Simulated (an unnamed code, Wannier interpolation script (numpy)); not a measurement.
## Au: Hall response at cheaper and tighter settings

Aim: repeat the whole chain for Au with tighter settings, and see what each step buys.

Calculated with the unnamed code; PBEsol, plane waves, spinors with spin–orbit coupling; Wannier interpolation.

The database entry behind the starting cell differs from later determinations by our own check (0.1 to 0.3 % short, probably kX units), so it need not match the best structure at ambient conditions.

### 1. Starting point

The structure is cubic, space group Fm-3m (No. 225). Conventional cell: a = 4.070 Å, b = 4.070 Å, c = 4.070 Å, α = 90.00°, β = 90.00°, γ = 90.00°. Au has 12 Au at 2.88 Å nearest.

Structure file:

```cif
data_structure
_symmetry_space_group_name_H-M 'Fm-3m'
_symmetry_Int_Tables_number 225
_cell_length_a 4.0700
_cell_length_b 4.0700
_cell_length_c 4.0700
_cell_angle_alpha 90.000
_cell_angle_beta 90.000
_cell_angle_gamma 90.000
_cell_volume 67.42
loop_
_atom_site_label
_atom_site_type_symbol
_atom_site_symmetry_multiplicity
_atom_site_Wyckoff_symbol
_atom_site_fract_x
_atom_site_fract_y
_atom_site_fract_z
_atom_site_occupancy
Au1 Au 4 a 0.00000 0.00000 0.00000 1
```

The cell is taken from the Crystallography Open Database. 

### 2. The state with spin–orbit coupling, the unnamed code

Without spin–orbit coupling the spin Hall conductivity of a non-magnetic crystal vanishes, so the run uses two-component states. It also sets the energy scale for the windows of the Wannier step. A path through the zone is solved too, as a test for the model.

input.yaml

```yaml
crystal:
  lattice:
    - [0.0, 2.035, 2.035]
    - [2.035, 0.0, 2.035]
    - [2.035, 2.035, 0.0]
  atoms:
    - { symbol: Au, position: [0.0, 0.0, 0.0] }
kpoints:
  mp_grid: { grid: [7, 7, 7] }
  band_path:
    path:
      - [0.0, 0.0, 0.0]
      - [0.5, 0.0, 0.5]
      - [0.625, 0.25, 0.625]
      - [0.375, 0.375, 0.75]
      - [0.0, 0.0, 0.0]
      - [0.5, 0.5, 0.5]
    npoints: 15
scf:
  occupations: { method: fermi_dirac, width: 0.05 }
  n_extra_bands: 9
  max_iter: 120
hamiltonian:
  xc: pbesol
magnetization:
  noncollinear: true
  spin_orbit: true
output:
  write_bands: true
  eigenvalues: true
checkpoint:
  write: ck
```

Command:

```bash
dft run input.yaml --threads 2 --pin off --max-ram 5120MiB --backend cpu --events-out ev --progress --plain --runs-dir out
```

Numbers of over 12 decimals in the logs are rounded to 6 here.

The log of the run:

```text
scf.n_extra_bands = 9 over 19 filled bands (N_el = 19.0): the run solves 28 bands
Engine: dft, aarch64-unknown-linux-gnu
Pseudopotentials: kind: paw_fr
Pseudopotential: Au, paw_fr, valence charge 19, recommended cutoff 420 eV (normal), Au.paw#standard-fr
Functional definition: PBEsol
  exchange = pbesol_x
  correlation = pbesol_c
[...]
k-point 0: bands = [... 15 lower, 16.6162, 17.8681, 17.8681, 17.8681, 17.8681, 35.1755, 35.1755, 38.3748, ... 5 higher]
  k-point 1: bands = [... 15 lower, 16.7573, 17.6722, 17.6722, 17.9380, 17.9380, 35.4444, 35.4444, 36.2749, ... 5 higher]
  k-point 2: bands = [... 15 lower, 16.8586, 17.8517, 17.8517, 18.4317, 18.4317, 30.4273, 30.4273, 35.9688, ... 5 higher]
  k-point 19: bands = [... 15 lower, 17.6608, 19.0142, 19.0142, 24.5247, 24.5247, 26.4196, 26.4196, 27.9020, ... 5 higher]
[key lines of the parts left out:]
SCF converged after 6 iterations
Magnetization: |M| = 0.0000 μB,  M = (+0.0000, +0.0000, +0.0000) μB
Free energy (F): -13043.914295 eV
Fermi energy:    20.303785 eV
```

The job ended after 3.2 s (2 threads of Arm Neoverse V1, shared host; peak memory 0.29 GiB; 5.4 s of CPU time).

Numbers from this step:

```yaml
fermi_energy: 20.30 eV
```

The run, held to time reversal, converged; its Fermi energy lies at 20.30 eV on this program's zero.

### 3. Overlaps and projections

Hall sums need up to millions of k-points, far too many to solve directly. Wannier functions carry the Hamiltonian from a coarse mesh to any point. States in the frozen window are kept exactly on the mesh, and the wide outer window gives the s and p orbitals states to project on.

Trial orbitals: Au 6s, Au 6p and Au 5d (18 spinor functions). The windows are counted from the Fermi energy of the run before: outer to 37.9 eV above it, frozen to 2.0 eV.

input.yaml, the sections that differ from step 2:

```yaml
kpoints:
  mp_grid: { grid: [7, 7, 7] }
checkpoint:
  read: ck
output:
  wannier:
    kmesh: [5, 5, 5]
    projections:
      - { species: Au, l: s, shell: 6 }
      - { species: Au, l: p, shell: 6 }
      - { species: Au, l: d, shell: 5 }
    seedname: w
    disentanglement: { window: [10.58, 58.15], frozen_window: [10.58, 22.3] }
# crystal, scf, hamiltonian, magnetization: as in step 2
```

The log of the run:

```text
Au: the file doesn't list 6p, so it is added from the neutral free atom; the dataset's partial waves leave at most 1.8e-2 of an orbital's norm unspanned inside its sphere
[...]
Crystal: 1 atoms, lattice volume = 16.855 Å³
Basis set: ecut = 420 eV, 331 PW (Γ)
Bands: 28, of which v1, the nominal top of the filled ones, is band 19 counted from 1 (18 counted from 0)
[...]
k-point 0: bands = [... 15 lower, 16.6162, 17.8681, 17.8681, 17.8681, 17.8681, 35.1755, 35.1755, 38.3748, ... 5 higher]
  k-point 1: bands = [... 15 lower, 16.7573, 17.6722, 17.6722, 17.9380, 17.9380, 35.4444, 35.4444, 36.2749, ... 5 higher]
  k-point 2: bands = [... 15 lower, 16.8586, 17.8517, 17.8517, 18.4317, 18.4317, 30.4273, 30.4273, 35.9688, ... 5 higher]
  k-point 19: bands = [... 15 lower, 17.6608, 19.0142, 19.0142, 24.5247, 24.5247, 26.4196, 26.4196, 27.9020, ... 5 higher]
[key lines of the parts left out:]
SCF converged after 2 iterations
Magnetization: |M| = 0.0000 μB,  M = (+0.0000, +0.0000, +0.0000) μB
Free energy (F): -13043.914295 eV
Fermi energy:    20.303787 eV
```

The job ended after 5.9 s (2 threads; peak memory 0.44 GiB).

The run wrote the overlaps, projections and energies for the next step.

### 4. Interpolation on dense meshes

The spin Berry curvature peaks sharply where spin–orbit coupling splits states near the Fermi energy, so the sum is repeated on finer meshes, and a temperature smooths the occupation step.

A script picks the subspace from the projections, lowers the spread by a short descent, and takes spin and orbital operators from the orthonormalised projections. Pairs of states closer than 0.02 eV are damped in the spin and orbital sums (the key broadening serves the optics alone). Meshes are rounded to multiples of the Wannier mesh, and the results are averaged over the point group, which imposes its zeros and equalities. The tops of the windows are set anew from the energies on the Wannier mesh. The key l_leaves_out drops the listed p shells from the orbital operator. 

berry.in

```
seed = w
model = projections
fermi_energy = 20.30379
temperature = 300
threads = 2
electrons = 11
meshes = 35 35 35  70 70 70  105 105 105
reduce_mesh = true
outer_window = 10.58 57.81
frozen_window = 10.58 22.30
subspace_iterations = 15
spread_steps = 150
start = atomic
l_leaves_out = 2  # p shells of the metals
broadening = 0.2
bands_file = bands.tsv
path = 0 0 0  0.5 0 0.5  0.625 0.25 0.625  0.375 0.375 0.75  0 0 0  0.5 0.5 0.5
check_window = 1.5
```

Command:

```bash
python berry.py berry.in
```

The log of the run:

```text
Wannier interpolation of Berry-phase quantities

 bands 46, functions 18, k-points 125 (5 5 5), neighbours 8
 states in the outer window: 32 to 34; frozen: 10 to 12
 subspace: Omega_I = 13.5588 A^2 after 15 iterations; least singular value of the projections 9.60e-02; spread descent 14 steps; share on the trial orbitals 0.9891
 total spread 22.1589 A^2
   n      centre (A)                     spread (A^2)
   1    0.0000    0.0000    0.0000     1.5487
   2    0.0000    0.0000    0.0000     1.5487
   3    0.0000    0.0000    0.0000     1.9126
   4    0.0000    0.0000    0.0000     1.9126
   5    0.0000    0.0000    0.0000     1.9126
   6    0.0000    0.0000    0.0000     1.9126
[...]
sums are averaged over 96 operations of the point group (48 with time reversal)
 Fermi level of the model for 11 electrons at 300 K: 21.0115 eV (+708 meV from the typed one)

 bands on the path within 1.5 eV of the Fermi level: miss against the run's own, r.m.s. 215.4 meV, largest 389 meV (90 levels)
 model ready after 4 s

 anomalous Hall conductivity at the Fermi level (S/cm)
   mesh            T = 0: yz          zx          xy    |  T: yz          zx          xy       seconds   points summed
   35   35   35          0.0         0.0         0.0  |         0.0         0.0         0.0      11.7     42875
   70   70   70          0.0         0.0         0.0  |         0.0         0.0         0.0       3.8     13000
  105  105  105          0.0         0.0         0.0  |         0.0         0.0         0.0      10.1     35750
 mesh 35 35 35: spin Hall z:xy x:yz y:zx     355.4     355.4     355.4; orbital     225.5     225.5     225.5; Nernst   0.000   0.000   0.000
 mesh 70 70 70: spin Hall z:xy x:yz y:zx     355.7     355.7     355.7; orbital     224.0     224.0     224.0; Nernst   0.000   0.000   0.000
 mesh 105 105 105: spin Hall z:xy x:yz y:zx     355.9     355.9     355.9; orbital     224.9     224.9     224.9; Nernst   0.000   0.000   0.000
 largest part removed by the averaging on the shifted mesh 35 35 35 (noise of model and mesh): ahc 0, shc 1, ohc 1

 at the Fermi level, T = 300 K: states below 10.999, density of states 0.263 /eV a cell
[...]
plasma energies xx yy zz (eV):    9.060    9.060    9.060
[...]
spin Hall conductivity ((hbar/e) S/cm); rows current, columns field
   x         0.0        0.0        0.0
             0.0        0.0      355.9
             0.0     -355.9        0.0
   y         0.0        0.0     -355.9
             0.0        0.0        0.0
           355.9        0.0        0.0
   z         0.0      355.9        0.0
          -355.9        0.0        0.0
             0.0        0.0        0.0
 orbital (atom-centred) Hall conductivity ((hbar/e) S/cm); rows current, columns field
   x         0.0        0.0        0.0
             0.0        0.0      224.9
             0.0     -224.9        0.0
   y         0.0        0.0     -224.9
             0.0        0.0        0.0
           224.9        0.0        0.0
   z         0.0      224.9        0.0
          -224.9        0.0        0.0
             0.0        0.0        0.0
[...]
done after 30 s
```

Elapsed: 30 s, on 2 threads; peak memory 0.22 GiB; 57 s of CPU time.

The model misses the run's bands near the Fermi energy by more than 50 meV r.m.s. or 400 meV, so its sums are not taken as properties.

Read from the output:

```yaml
least_singular_value_of_the_projections: 0.09596
miss_along_the_path_near_the_fermi_energy_r_m_s: 0.2154 eV
miss_along_the_path_near_the_fermi_energy_largest: 0.3887 eV
```

### 5. SCF on spinors, the unnamed code

The chain is run anew with the self-consistent mesh, the Wannier mesh and the top of the frozen window raised together, so their effects aren't told apart.

input.yaml, the sections that differ from step 3:

```yaml
kpoints:
  mp_grid: { grid: [9, 9, 9] }
  band_path:
    path:
      - [0.0, 0.0, 0.0]
      - [0.5, 0.0, 0.5]
      - [0.625, 0.25, 0.625]
      - [0.375, 0.375, 0.75]
      - [0.0, 0.0, 0.0]
      - [0.5, 0.5, 0.5]
    npoints: 15
output:
  write_bands: true
  eigenvalues: true
checkpoint:
  write: ck
# crystal, scf, hamiltonian, magnetization: as in step 3
```

Command:

```bash
dft run input.yaml --threads 2 --pin off --max-ram 5120MiB --backend cpu --events-out ev --progress --plain --runs-dir out
```

The log of the run:

```text
[...]
Crystal: 1 atoms, lattice volume = 16.855 Å³
Basis set: ecut = 420 eV, 331 PW (Γ)
Bands: 28, of which v1, the nominal top of the filled ones, is band 19 counted from 1 (18 counted from 0)
Symmetry: 48 space group operations + 48 with time reversal
[...]
k-points: 35 of 729
Projection manifold: j_resolved (fully-relativistic pseudo-atomic orbitals)
[...]
k-point 0: bands = [... 15 lower, 16.6141, 17.8657, 17.8657, 17.8657, 17.8657, 35.1757, 35.1757, 38.3746, ... 5 higher]
  k-point 1: bands = [... 15 lower, 16.6918, 17.7359, 17.7359, 17.8982, 17.8982, 35.6043, 35.6043, 36.8480, ... 5 higher]
  k-point 2: bands = [... 15 lower, 16.9131, 17.6075, 17.6075, 18.1420, 18.1420, 32.8584, 32.8584, 36.3748, ... 5 higher]
  k-point 34: bands = [... 15 lower, 17.6931, 19.0910, 19.0910, 24.2953, 24.2953, 26.9065, 26.9065, 28.1124, ... 5 higher]
[key lines of the parts left out:]
SCF converged after 6 iterations
Magnetization: |M| = 0.0000 μB,  M = (+0.0000, +0.0000, +0.0000) μB
Free energy (F): -13043.886694 eV
Fermi energy:    20.653516 eV
```

Run time: 3.2 s. Hardware: 2 threads; peak memory 0.31 GiB; 6 s of CPU time.

Read from the output:

* Fermi energy: 20.65 eV

The run, held to time reversal, converged; its Fermi energy lies at 20.65 eV on this program's zero.

Against the run before, the free energy moves by 28 meV an atom.

### 6. The Wannier set

The Wannier step is made anew for this run.

Trial orbitals: Au 6s, Au 6p and Au 5d (18 spinor functions). The windows are counted from the Fermi energy of the run before: outer to 37.9 eV above it, frozen to 3.0 eV.

input.yaml, the sections that differ from step 5:

```yaml
kpoints:
  mp_grid: { grid: [9, 9, 9] }
checkpoint:
  read: ck
output:
  wannier:
    kmesh: [6, 6, 6]
    projections:
      - { species: Au, l: s, shell: 6 }
      - { species: Au, l: p, shell: 6 }
      - { species: Au, l: d, shell: 5 }
    seedname: w
    disentanglement: { window: [10.58, 58.5], frozen_window: [10.58, 23.65] }
# crystal, scf, hamiltonian, magnetization: as in step 5
```

The log of the run:

```text
[...]
Crystal: 1 atoms, lattice volume = 16.855 Å³
Basis set: ecut = 420 eV, 331 PW (Γ)
Bands: 28, of which v1, the nominal top of the filled ones, is band 19 counted from 1 (18 counted from 0)
Symmetry: 48 space group operations + 48 with time reversal
[...]
k-points: 35 of 729
Projection manifold: j_resolved (fully-relativistic pseudo-atomic orbitals)
[...]
k-point 0: bands = [... 15 lower, 16.6141, 17.8658, 17.8658, 17.8658, 17.8658, 35.1757, 35.1757, 38.3746, ... 5 higher]
  k-point 1: bands = [... 15 lower, 16.6918, 17.7359, 17.7359, 17.8983, 17.8983, 35.6043, 35.6043, 36.8480, ... 5 higher]
  k-point 2: bands = [... 15 lower, 16.9131, 17.6076, 17.6076, 18.1420, 18.1420, 32.8584, 32.8584, 36.3748, ... 5 higher]
  k-point 34: bands = [... 15 lower, 17.6931, 19.0910, 19.0910, 24.2953, 24.2953, 26.9065, 26.9065, 28.1124, ... 5 higher]
[key lines of the parts left out:]
SCF converged after 2 iterations
Magnetization: |M| = 0.0000 μB,  M = (+0.0000, +0.0000, +0.0000) μB
Free energy (F): -13043.886694 eV
Fermi energy:    20.653525 eV
```

The job ended after 9.7 s (2 threads; peak memory 0.57 GiB).

The run wrote the overlaps, projections and energies for the next step.

### 7. Interpolation on dense meshes

The script again builds its own model from the overlaps and sums it.

berry.in, as its differences from that of step 4:

```diff
@@ -2,3 +2,3 @@
 model = projections
-fermi_energy = 20.30379
+fermi_energy = 20.65352
 temperature = 300
@@ -6,6 +6,6 @@
 electrons = 11
-meshes = 35 35 35  70 70 70  105 105 105
+meshes = 36 36 36  72 72 72  108 108 108
 reduce_mesh = true
 outer_window = 10.58 57.81
-frozen_window = 10.58 22.30
+frozen_window = 10.58 23.65
 subspace_iterations = 15
```

Command:

```bash
python berry.py berry.in
```

The log of the run:

```text
Wannier interpolation of Berry-phase quantities

 bands 46, functions 18, k-points 216 (6 6 6), neighbours 8
 states in the outer window: 30 to 36; frozen: 10 to 12
 subspace: Omega_I = 14.0240 A^2 after 15 iterations; least singular value of the projections 9.57e-02; spread descent 15 steps; share on the trial orbitals 0.9901
 total spread 22.9363 A^2
   n      centre (A)                     spread (A^2)
   1    0.0000    0.0000    0.0000     1.6145
   2    0.0000    0.0000    0.0000     1.6145
   3    0.0000    0.0000    0.0000     2.0112
   4    0.0000    0.0000    0.0000     2.0112
   5    0.0000    0.0000    0.0000     2.0113
   6    0.0000    0.0000    0.0000     2.0113
[...]
sums are averaged over 96 operations of the point group (48 with time reversal)
 Fermi level of the model for 11 electrons at 300 K: 20.8507 eV (+197 meV from the typed one)

 bands on the path within 1.5 eV of the Fermi level: miss against the run's own, r.m.s. 23.9 meV, largest 65 meV (108 levels)
 model ready after 7 s

 anomalous Hall conductivity at the Fermi level (S/cm)
   mesh            T = 0: yz          zx          xy    |  T: yz          zx          xy       seconds   points summed
   36   36   36          0.0         0.0         0.0  |         0.0         0.0         0.0      14.0     46656
   72   72   72          0.0         0.0         0.0  |         0.0         0.0         0.0       4.8     15552
  108  108  108          0.0         0.0         0.0  |         0.0         0.0         0.0      12.7     42120
 mesh 36 36 36: spin Hall z:xy x:yz y:zx     378.3     378.3     378.3; orbital     220.2     220.2     220.2; Nernst   0.000   0.000   0.000
 mesh 72 72 72: spin Hall z:xy x:yz y:zx     378.5     378.5     378.5; orbital     219.1     219.1     219.1; Nernst   0.000   0.000   0.000
 mesh 108 108 108: spin Hall z:xy x:yz y:zx     378.6     378.6     378.6; orbital     219.7     219.7     219.7; Nernst   0.000   0.000   0.000
 largest part removed by the averaging on the shifted mesh 36 36 36 (noise of model and mesh): ahc 0, shc 1, ohc 2

 at the Fermi level, T = 300 K: states below 10.999, density of states 0.303 /eV a cell
[...]
plasma energies xx yy zz (eV):    8.751    8.751    8.751
[...]
spin Hall conductivity ((hbar/e) S/cm); rows current, columns field
   x         0.0        0.0        0.0
             0.0        0.0      378.6
             0.0     -378.6        0.0
   y         0.0        0.0     -378.6
             0.0        0.0        0.0
           378.6        0.0        0.0
   z         0.0      378.6        0.0
          -378.6        0.0        0.0
             0.0        0.0        0.0
 orbital (atom-centred) Hall conductivity ((hbar/e) S/cm); rows current, columns field
   x         0.0        0.0        0.0
             0.0        0.0      219.7
             0.0     -219.7        0.0
   y         0.0        0.0     -219.7
             0.0        0.0        0.0
           219.7        0.0        0.0
   z         0.0      219.7        0.0
          -219.7        0.0        0.0
             0.0        0.0        0.0
[...]
done after 39 s
```

Elapsed: 39 s, on 2 threads; peak memory 0.33 GiB.

Counting electrons on the dense mesh moves the Fermi energy by +197 meV from the typed one; the mesh and smearing of the self-consistent run and the miss of the model all enter. All sums of the script use the moved value.

The model follows the run's bands within 1.5 eV of the Fermi energy to 24 meV r.m.s. and 65 meV at worst, inside the 50 and 400 meV that were set as limits.

On the meshes from coarse to fine the spin Hall component z:xy at 300 K reads 378, 378 and 379 (hbar/e) S/cm. The last step changes it by under 1 %, so at the Fermi energy the sum has settled for this model.

### 8. SCF on spinors, the unnamed code

The chain is run anew with the self-consistent mesh, the Wannier mesh and the top of the frozen window raised together, so their effects aren't told apart.

input.yaml, the sections that differ from step 6:

```yaml
kpoints:
  mp_grid: { grid: [11, 11, 11] }
  band_path:
    path:
      - [0.0, 0.0, 0.0]
      - [0.5, 0.0, 0.5]
      - [0.625, 0.25, 0.625]
      - [0.375, 0.375, 0.75]
      - [0.0, 0.0, 0.0]
      - [0.5, 0.5, 0.5]
    npoints: 15
output:
  write_bands: true
  eigenvalues: true
checkpoint:
  write: ck
# crystal, scf, hamiltonian, magnetization: as in step 6
```

Command:

```bash
dft run input.yaml --threads 2 --pin off --max-ram 5120MiB --backend cpu --events-out ev --progress --plain --runs-dir out
```

The log of the run:

```text
[...]
Crystal: 1 atoms, lattice volume = 16.855 Å³
Basis set: ecut = 420 eV, 331 PW (Γ)
Bands: 28, of which v1, the nominal top of the filled ones, is band 19 counted from 1 (18 counted from 0)
Symmetry: 48 space group operations + 48 with time reversal
[...]
k-points: 56 of 1331
Projection manifold: j_resolved (fully-relativistic pseudo-atomic orbitals)
[...]
k-point 0: bands = [... 15 lower, 16.6086, 17.8603, 17.8603, 17.8603, 17.8603, 35.1746, 35.1746, 38.3746, ... 5 higher]
  k-point 1: bands = [... 15 lower, 16.6566, 17.7698, 17.7698, 17.8785, 17.8785, 35.4978, 35.4978, 37.3613, ... 5 higher]
  k-point 2: bands = [... 15 lower, 16.8425, 17.5989, 17.5989, 18.0090, 18.0090, 34.3034, 34.3034, 36.3402, ... 5 higher]
  k-point 55: bands = [... 15 lower, 17.6352, 19.1347, 19.1347, 24.9720, 24.9720, 26.3933, 26.3933, 27.8021, ... 5 higher]
[key lines of the parts left out:]
SCF converged after 7 iterations
Magnetization: |M| = 0.0000 μB,  M = (+0.0000, +0.0000, +0.0000) μB
Free energy (F): -13043.872859 eV
Fermi energy:    20.791710 eV
```

Elapsed: 4.1 s, on 2 threads; peak memory 0.33 GiB.

Numbers from this step:

```yaml
fermi_energy: 20.79 eV
```

The run, held to time reversal, converged; its Fermi energy lies at 20.79 eV on this program's zero.

Against the run before, the free energy moves by 14 meV an atom.

(Continued in part 2 of 2.)

[Logs and program files are shortened in this print: banners, set-up blocks, solver, clock and traceback lines can be left out without a mark of their own.]

[Logs are printed without paths, hosts, clocks, repeated set-up lines and the standing remarks that a program may print on its own settings, such as how far it seeks lower states.]

[Hosts, paths, dates, database ids (printed as entryN), source tags and the programs' standing remarks are cut or masked in the printed files.]

[Where a cell is said to come from a database of computed structures, the database is the Materials Project.]

[Lattice constants of own cells that a recipe calls measured were typed without a cited source.]
